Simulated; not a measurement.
# ZrCoF6: parallel and opposed starts

Wanted: the moments of ZrCoF6 and the energy of each order that was tried.

Calculated with an electronic-structure code; PBEsol with U = 4.55 eV on Co d; plane-wave spin-polarised DFT, collinear, default PAW files, self-consistent single point.

This is a report of a sequence of runs, with most program output left out.

In doubt: couplings from runs with rigid moments are approximate, which bears on exchange couplings and what follows from them.

## Step 1: Starting point

It takes space group Fm-3m (No. 225, cubic). Conventional cell: a = 7.989 Å, b = 7.989 Å, c = 7.989 Å, α = 90.00°, β = 90.00°, γ = 90.00°. Nearest to Zr lie 6 F at 1.98 Å. Nearest to Co lie 6 F at 2.01 Å. Nearest to F lie 1 Zr at 1.98 Å and 1 Co at 2.01 Å. Farther neighbours and most contacts between anions are not listed.

## Step 2: Start 1: ferro +

The first start has every moment pointing the same way.

input.yaml

```yaml
crystal:
  lattice:
    - [0.0, 3.9945, 3.9945]
    - [3.9945, 0.0, 3.9945]
    - [3.9945, 3.9945, 0.0]
  atoms:
    - { symbol: Zr, position: [0.5, 0.5, 0.5] }
    - { symbol: Co, position: [0.0, 0.0, 0.0], spin: 3.0 }
    - { symbol: F, position: [0.748, 0.252, 0.252] }
    - { symbol: F, position: [0.252, 0.748, 0.252] }
    - { symbol: F, position: [0.252, 0.748, 0.748] }
    - { symbol: F, position: [0.748, 0.252, 0.748] }
    - { symbol: F, position: [0.252, 0.252, 0.748] }
    - { symbol: F, position: [0.748, 0.748, 0.252] }
magnetization:
  spin_polarized: true
kpoints:
  mp_grid: { grid: [8, 8, 8] }
hamiltonian:
  xc: pbesol
  hubbard:
    sites: [{ species: Co, l: d, u_eff: 4.55 }]
    projectors: ortho-atomic
scf:
  occupations: { method: fermi_dirac, width: 0.1 }
checkpoint:
  write: ground.run
  compress: false
  write_wavefunctions: false
  write_every: 100000
output:
  write_density: true
  write_potential: true
  elf: true
  volumetric_format: npy
```

Started as:

```bash
$ dft run input.yaml --threads 4 --pin off --max-ram 8192MiB --backend cpu --events-out ev --progress --plain --runs-dir out
```

Run time: 2 min. Hardware: 4 threads of Arm Neoverse V2, shared host; peak memory 3.8 GiB; 8.1 min of CPU time.

Site moment by atom:

```
atom  site moment (μB)
 Zr1              0.01
 Co2              2.63
  F3              0.02
  F4              0.02
  F5              0.02
  F6              0.02
  F7              0.02
  F8              0.02
```

The run ends ferromagnetic, with moments up to 2.63 μB.

Spin density in the ac plane of the conventional cell at fractional y = 0.000, with atoms of Zr and Co and F within 0.2 Å of it.

Ten even steps from '0' (0.00 × 1e0 e/Å³) to '9' (8.03 × 1e0 e/Å³), each cell a mean:
```
6100000000000000000003
1000000000000000000000
0000000000000000000000
0000000000000000000000
0000000000000000000000
0000000000000000000000
0000000000000000000000
0000000000000000000000
0000000000000000000000
0000000000120000000000
0000000001692000000000
0000000000361000000000
0000000000010000000000
0000000000000000000000
0000000000000000000000
0000000000000000000000
0000000000000000000000
0000000000000000000000
0000000000000000000000
0000000000000000000000
2000000000000000000001
9200000000000000000016
```
Columns run along a (8.0 Å), rows up along c (8.0 Å), edges of the conventional cell, whose origin can differ from the input's. Atoms in or near the plane, at fractional coordinates: Zr at (0.50, 0.00), Zr at (0.00, 0.50), Co at (0.00, 0.00), Co at (0.50, 0.50), F at (0.25, 0.00), F at (0.75, 0.50), F at (0.75, 0.00), F at (0.25, 0.50), F at (0.00, 0.25), F at (0.50, 0.75), F at (0.50, 0.25), F at (0.00, 0.75).

Valence density in the ac plane of the conventional cell at fractional y = 0.000, with atoms of Zr and Co and F within 0.2 Å of it. It is the smooth field of the valence electrons, not physical close to the nuclei.

Ten steps, logarithmic in the rise over the least value, from '_' (0 e/Å³) to '@' (40 e/Å³), each cell a mean:
```
@@**::::==****--::==++++==--::++**++--..==%%
==--....::----....::====--....::----..__::==
....______..______..::::..______..________..
--::______________..----::..____________..--
**==..____________--****==..____________--++
##++::__________..--**##++::__________..--**
++--..____________::==++--..____________::++
::..______________..::::..______________..::
--::..__..::..____..::::..____..::....__..--
====::..--++==::..--****==....--++==::..--==
====--::++##**--..==@@@@**::::++##**--::==++
++==--::++**++--..==%%@@**::::==****--::==++
==--....::----..__::====--....::----....::==
::..______..________......______..______..::
--::..____________..----::______________..--
**==..____________--++**==..____________--**
##++::__________..--**##++::__________..--**
++--..____________::++++--..____________::==
::..______________..::::..______________..::
::..____..::....__..----::..__..::..____..::
**==....--++==::..--======::..--++==::..--**
@@**::::++##**--::==++====--::++##**--..==@@
```
Columns run along a (8.0 Å), rows up along c (8.0 Å), edges of the conventional cell, whose origin can differ from the input's. Atoms in or near the plane, at fractional coordinates: Zr at (0.50, 0.00), Zr at (0.00, 0.50), Co at (0.00, 0.00), Co at (0.50, 0.50), F at (0.25, 0.00), F at (0.75, 0.50), F at (0.75, 0.00), F at (0.25, 0.50), F at (0.00, 0.25), F at (0.50, 0.75), F at (0.50, 0.25), F at (0.00, 0.75).

ELF in the ac plane of the conventional cell at fractional y = 0.000, with atoms of Zr and Co and F within 0.2 Å of it. It is the smooth field of the valence electrons, not physical close to the nuclei.

Ten even steps from '_' (0.00) to '@' (0.94), each cell a mean:
```
@@++..==%%####**--##**++%%====####%%**..--%%
--::__::**%%%%++..==####**::--##%%##==..::--
....____--++==::__..----::....--++==..__....
##**--____..____::++******--____..____..==**
##%%**::________==%%####%%**::________==##%%
**%%##--______..++%%##**%%##::______..++%%##
##%%++..________--**%%%%##++..________--####
==--..__..--::____::====--..__..::::__..--==
++--....++##**--____......__..++##**--..::==
####----%%%%%%**..::++**==..--##%%%%**::**%%
::##++==##**####..--@@@@**..==%%**##**--##++
++%%====####%%**..--%%@@++..==%%####**--##**
##**::--##%%##==..::----::__::**%%%%++..==##
--::....--++==..__........____--++==::__..--
****--____..____..==**##**--____..____::++**
##%%**::________==##%%##%%**::________==%%##
**%%##::______..++%%##**%%##--______..++%%##
%%##++..________--######%%++..________--**%%
==--..__..::::__..--====--..__..--::____::==
....__..++##**--..::==++--....++##**--____..
**==..--##%%%%**::**%%####----%%%%%%**..::++
@@**..==%%**##**--##++::##++==##**####..--@@
```
Columns run along a (8.0 Å), rows up along c (8.0 Å), edges of the conventional cell, whose origin can differ from the input's. Atoms in or near the plane, at fractional coordinates: Zr at (0.50, 0.00), Zr at (0.00, 0.50), Co at (0.00, 0.00), Co at (0.50, 0.50), F at (0.25, 0.00), F at (0.75, 0.50), F at (0.75, 0.00), F at (0.25, 0.50), F at (0.00, 0.25), F at (0.50, 0.75), F at (0.50, 0.25), F at (0.00, 0.75).

## Step 3: Order 2, typed as antiferro q=(0,1/2,1/2) +−

Wavevectors q are in fractions of the reciprocal vectors of the first cell as typed.

Opposed moments come next; the k mesh has the same density, so that energies compare.

To compare like with like, the orbital state of the lowest run so far is carried over.

This order needs a doubled cell of 16 atoms.

input.yaml

```yaml
crystal:
  lattice:
    - [0.0, 3.9945, 3.9945]
    - [7.989, 0.0, 7.989]
    - [7.989, 3.9945, 3.9945]
  atoms:
    - { symbol: Zr, position: [0.5, 0.0, 0.5] }
    - { symbol: Zr, position: [0.5, 0.5, 0.5] }
    - { symbol: Co, position: [0.0, 0.0, 0.0], spin: 3.0 }
    - { symbol: Co, position: [0.0, 0.5, 0.0], spin: -3.0 }
    - { symbol: F, position: [0.748, 0.0, 0.252] }
    - { symbol: F, position: [0.748, 0.5, 0.252] }
    - { symbol: F, position: [0.252, 0.248, 0.252] }
    - { symbol: F, position: [0.252, 0.748, 0.252] }
    - { symbol: F, position: [0.252, 0.0, 0.748] }
    - { symbol: F, position: [0.252, 0.5, 0.748] }
    - { symbol: F, position: [0.748, 0.752, 0.748] }
    - { symbol: F, position: [0.748, 0.252, 0.748] }
    - { symbol: F, position: [0.252, 0.752, 0.748] }
    - { symbol: F, position: [0.252, 0.252, 0.748] }
    - { symbol: F, position: [0.748, 0.248, 0.252] }
    - { symbol: F, position: [0.748, 0.748, 0.252] }
magnetization:
  spin_polarized: true
kpoints:
  mp_grid: { grid: [8, 4, 8] }
hamiltonian:
  xc: pbesol
  hubbard:
    occupation_matrices:
      a1_more:
        matrix:
          - [0.9957, 0.0, 0.0, 0.0, 0.0]
          - [0.0, 0.998, 0.0, 0.0, 0.0]
          - [0.0, 0.0, 0.998, 0.0, 0.0]
          - [0.0, 0.0, 0.0, 0.9957, 0.0]
          - [0.0, 0.0, 0.0, 0.0, 0.998]
      a1_less:
        matrix:
          - [0.1296, -0.0718, -0.0718, 0.0, -0.1436]
          - [-0.0718, 0.6504, -0.3099, -0.1244, 0.3099]
          - [-0.0718, -0.3099, 0.6504, 0.1244, 0.3099]
          - [0.0, -0.1244, 0.1244, 0.1296, 0.0]
          - [-0.1436, 0.3099, 0.3099, 0.0, 0.6504]
    sites:
      - { site: 2, l: d, u_eff: 4.55, starting_ns: [{ spin: up, occupation_matrix: a1_more }, { spin: down, occupation_matrix: a1_less }] }
      - { site: 3, l: d, u_eff: 4.55, starting_ns: [{ spin: up, occupation_matrix: a1_less }, { spin: down, occupation_matrix: a1_more }] }
    projectors: ortho-atomic
scf:
  occupations: { method: fermi_dirac, width: 0.1 }
  lower_state_search: "off"
checkpoint:
  write: ground.run
  compress: false
  write_wavefunctions: false
  write_every: 100000
```

Elapsed: 61 s, on 4 threads; peak memory 4.1 GiB.

Site moment by atom:

```
atom  site moment (μB)
 Zr1              0.00
 Zr2              0.00
 Co3              2.63
 Co4             -2.63
  F5              0.02
  F6             -0.02
  F7             -0.02
  F8              0.02
  F9              0.02
 F10             -0.02
 F11             -0.02
 F12              0.02
 F13             -0.02
 F14              0.02
 F15             -0.02
 F16              0.02
```

The run ends antiferromagnetic, with moments up to 2.63 μB, 0.0663 meV an atom below the first run in free energy.

## Step 4: Order 3, typed as antiferro q=(0,0,1/2) +−

A self-consistent run from these starting moments shows which magnetic state they lead to.

The shells start from the occupation matrices of the lowest run so far, in the hope that the orders share one orbital state.

The cell is doubled to 16 atoms to hold this order.

This run holds the same structure in another cell (b 11.298 → 5.649 Å, c 9.784 → 11.298 Å, α 30.0 → 60.0°, β 54.7 → 60.0°).

input.yaml, the sections that differ from step 3:

```yaml
crystal:
  lattice:
    - [0.0, 3.9945, 3.9945]
    - [3.9945, 0.0, 3.9945]
    - [7.989, 7.989, 0.0]
  atoms:
    - { symbol: Zr, position: [0.5, 0.5, 0.25] }
    - { symbol: Zr, position: [0.5, 0.5, 0.75] }
    - { symbol: Co, position: [0.0, 0.0, 0.0], spin: 3.0 }
    - { symbol: Co, position: [0.0, 0.0, 0.5], spin: -3.0 }
    - { symbol: F, position: [0.748, 0.252, 0.126] }
    - { symbol: F, position: [0.748, 0.252, 0.626] }
    - { symbol: F, position: [0.252, 0.748, 0.126] }
    - { symbol: F, position: [0.252, 0.748, 0.626] }
    - { symbol: F, position: [0.252, 0.748, 0.374] }
    - { symbol: F, position: [0.252, 0.748, 0.874] }
    - { symbol: F, position: [0.748, 0.252, 0.374] }
    - { symbol: F, position: [0.748, 0.252, 0.874] }
    - { symbol: F, position: [0.252, 0.252, 0.374] }
    - { symbol: F, position: [0.252, 0.252, 0.874] }
    - { symbol: F, position: [0.748, 0.748, 0.126] }
    - { symbol: F, position: [0.748, 0.748, 0.626] }
kpoints:
  mp_grid: { grid: [8, 8, 4] }
# magnetization, hamiltonian, scf, checkpoint: as in step 3
```

It took 36 s on 4 threads; peak memory 2.8 GiB.

Site moment by atom:

```
atom  site moment (μB)
 Zr1              0.00
 Zr2              0.00
 Co3              2.63
 Co4             -2.63
  F5              0.02
  F6             -0.02
  F7              0.02
  F8             -0.02
  F9             -0.02
 F10              0.02
 F11             -0.02
 F12              0.02
 F13             -0.02
 F14              0.02
 F15              0.02
 F16             -0.02
```

The run ends antiferromagnetic, with moments up to 2.63 μB, 0.235 meV an atom below the first run in free energy.

## Step 5: Run 4 (antiferro q=(0,1/2,1/2) +−)

The same order again, its shells started from the orbital state of the lowest run.

input.yaml

```yaml
crystal:
  lattice:
    - [0.0, 3.9945, 3.9945]
    - [7.989, 0.0, 7.989]
    - [7.989, 3.9945, 3.9945]
  atoms:
    - { symbol: Zr, position: [0.5, 0.0, 0.5] }
    - { symbol: Zr, position: [0.5, 0.5, 0.5] }
    - { symbol: Co, position: [0.0, 0.0, 0.0], spin: 3.0 }
    - { symbol: Co, position: [0.0, 0.5, 0.0], spin: -3.0 }
    - { symbol: F, position: [0.748, 0.0, 0.252] }
    - { symbol: F, position: [0.748, 0.5, 0.252] }
    - { symbol: F, position: [0.252, 0.248, 0.252] }
    - { symbol: F, position: [0.252, 0.748, 0.252] }
    - { symbol: F, position: [0.252, 0.0, 0.748] }
    - { symbol: F, position: [0.252, 0.5, 0.748] }
    - { symbol: F, position: [0.748, 0.752, 0.748] }
    - { symbol: F, position: [0.748, 0.252, 0.748] }
    - { symbol: F, position: [0.252, 0.752, 0.748] }
    - { symbol: F, position: [0.252, 0.252, 0.748] }
    - { symbol: F, position: [0.748, 0.248, 0.252] }
    - { symbol: F, position: [0.748, 0.748, 0.252] }
magnetization:
  spin_polarized: true
kpoints:
  mp_grid: { grid: [8, 4, 8] }
hamiltonian:
  xc: pbesol
  hubbard:
    occupation_matrices:
      a1_more:
        matrix:
          - [0.9956, 0.0, 0.0, 0.0, 0.0]
          - [0.0, 0.998, 0.0, 0.0, 0.0]
          - [0.0, 0.0, 0.998, 0.0, 0.0]
          - [0.0, 0.0, 0.0, 0.9956, 0.0]
          - [0.0, 0.0, 0.0, 0.0, 0.998]
      a1_less:
        matrix:
          - [0.1298, -0.0717, -0.0717, 0.0, -0.1434]
          - [-0.0717, 0.6505, -0.3099, -0.1242, 0.3099]
          - [-0.0717, -0.3099, 0.6505, 0.1242, 0.3099]
          - [0.0, -0.1242, 0.1242, 0.1298, 0.0]
          - [-0.1434, 0.3099, 0.3099, 0.0, 0.6504]
    sites:
      - { site: 2, l: d, u_eff: 4.55, starting_ns: [{ spin: up, occupation_matrix: a1_more }, { spin: down, occupation_matrix: a1_less }] }
      - { site: 3, l: d, u_eff: 4.55, starting_ns: [{ spin: up, occupation_matrix: a1_less }, { spin: down, occupation_matrix: a1_more }] }
    projectors: ortho-atomic
scf:
  occupations: { method: fermi_dirac, width: 0.1 }
  lower_state_search: "off"
checkpoint:
  write: ground.run
  compress: false
  write_wavefunctions: false
  write_every: 100000
```

Wall time 61 s (4 threads); peak memory 4.1 GiB; 4 min of CPU time.

The run ends antiferromagnetic, with moments up to 2.63 μB, 0.0663 meV an atom below the first run in free energy.

It ends on the same state as the earlier run of this order.

## Step 6: Order 5, typed as ferro +

An open shell under U can end in several orbital states, so this order is run again from the occupation matrices of the lowest run so far.

input.yaml

```yaml
crystal:
  lattice:
    - [0.0, 3.9945, 3.9945]
    - [3.9945, 0.0, 3.9945]
    - [3.9945, 3.9945, 0.0]
  atoms:
    - { symbol: Zr, position: [0.5, 0.5, 0.5] }
    - { symbol: Co, position: [0.0, 0.0, 0.0], spin: 3.0 }
    - { symbol: F, position: [0.748, 0.252, 0.252] }
    - { symbol: F, position: [0.252, 0.748, 0.252] }
    - { symbol: F, position: [0.252, 0.748, 0.748] }
    - { symbol: F, position: [0.748, 0.252, 0.748] }
    - { symbol: F, position: [0.252, 0.252, 0.748] }
    - { symbol: F, position: [0.748, 0.748, 0.252] }
magnetization:
  spin_polarized: true
kpoints:
  mp_grid: { grid: [8, 8, 8] }
hamiltonian:
  xc: pbesol
  hubbard:
    occupation_matrices:
      a1_more:
        matrix:
          - [0.9956, 0.0, 0.0, 0.0, 0.0]
          - [0.0, 0.998, 0.0, 0.0, 0.0]
          - [0.0, 0.0, 0.998, 0.0, 0.0]
          - [0.0, 0.0, 0.0, 0.9956, 0.0]
          - [0.0, 0.0, 0.0, 0.0, 0.998]
      a1_less:
        matrix:
          - [0.1298, -0.0717, -0.0717, 0.0, -0.1434]
          - [-0.0717, 0.6505, -0.3099, -0.1242, 0.3099]
          - [-0.0717, -0.3099, 0.6505, 0.1242, 0.3099]
          - [0.0, -0.1242, 0.1242, 0.1298, 0.0]
          - [-0.1434, 0.3099, 0.3099, 0.0, 0.6504]
    sites:
      - { site: 1, l: d, u_eff: 4.55, starting_ns: [{ spin: up, occupation_matrix: a1_more }, { spin: down, occupation_matrix: a1_less }] }
    projectors: ortho-atomic
scf:
  occupations: { method: fermi_dirac, width: 0.1 }
  lower_state_search: "off"
checkpoint:
  write: ground.run
  compress: false
  write_wavefunctions: false
  write_every: 100000
```

It took 41 s on 4 threads; peak memory 1.5 GiB; 2.6 min of CPU time.

The run ends ferromagnetic, with moments up to 2.63 μB.

It ends on the same state as the earlier run of this order.

## Step 7: Energies of the orders

Lowest of the starts tried; no proof of the ground state. Ranking, by row:

```
               typed order        final state  order kept  energy over the lowest (meV an atom)  energy (meV a magnetic atom)  largest moment (μB)  net moment (μB a cell)  atoms
  antiferro q=(0,0,1/2) +-  antiferromagnetic         yes                                     0                             0                2.625                       0     16
antiferro q=(0,1/2,1/2) +-  antiferromagnetic         yes                                 0.169                         1.349                2.626                       0     16
                   ferro +      ferromagnetic         yes                                 0.235                         1.879                2.627                       3      8
```

## Step 8: Do the couplings give these energies?

Couplings from a run on the lowest state (rigid moments), the nearest shells, then any above a tenth of the largest J:

```
 pair  distance (Å)  mean J (meV)  range within the shell (meV)
Co–Co          5.65       -0.0165                             0
Co–Co          7.99        -0.169                             0
```

With E = −Σ J e·e over ordered pairs, summed pair by pair out to 9.78 Å, the orders cost (meV a magnetic atom):

```
               typed order  self-consistent  from the couplings
  antiferro q=(0,0,1/2) +-              0.0                 0.0
antiferro q=(0,1/2,1/2) +-              1.3                 2.0
                   ferro +              1.9                 2.2
```

## Step 9: Outcome

| Item | Value |
| --- | --- |
| lowest state found | antiferromagnetic (typed antiferro q=(0,0,1/2) +−) |
| largest site moment in that state | 2.63 μB |
| net moment a cell in that state | 0 μB |
| next state | antiferromagnetic, 1.35 meV a magnetic atom higher |

What this shows: Of the runs that finished, the antiferromagnetic state from the start «antiferro q=(0,0,1/2) +−» lies lowest, with moments up to 2.63 μB, 1.3 meV a magnetic atom below the next, another antiferromagnetic state. The two lowest states lie so close that the mesh, the functional or spin–orbit coupling could swap them. The moments on Co change by no more than 1 % between the orders, so they keep their size. The couplings rank the orders as the self-consistent runs do; the largest miss is 0.617 meV, on an order at 1.35 meV.

Caveats: Only 3 distinct collinear end states were compared; further patterns, canted and longer-period orders are not in the ranking. The cell is a database entry; whether it is the phase that this substance takes at low temperature was not checked, so the results belong to this structure alone. The program's own search for lower states was off in the run that this rests on.

[Logs and program files are shortened in this print: banners, set-up blocks, solver, clock and traceback lines can be left out without a mark of their own.]

[Logs are printed without paths, hosts, clocks, repeated set-up lines and the standing remarks that a program may print on its own settings, such as how far it seeks lower states.]

[Hosts, paths, dates, database ids (printed as entryN), source tags and the programs' standing remarks are cut or masked in the printed files.]

[Where a cell is said to come from a database of computed structures, the database is the Materials Project.]
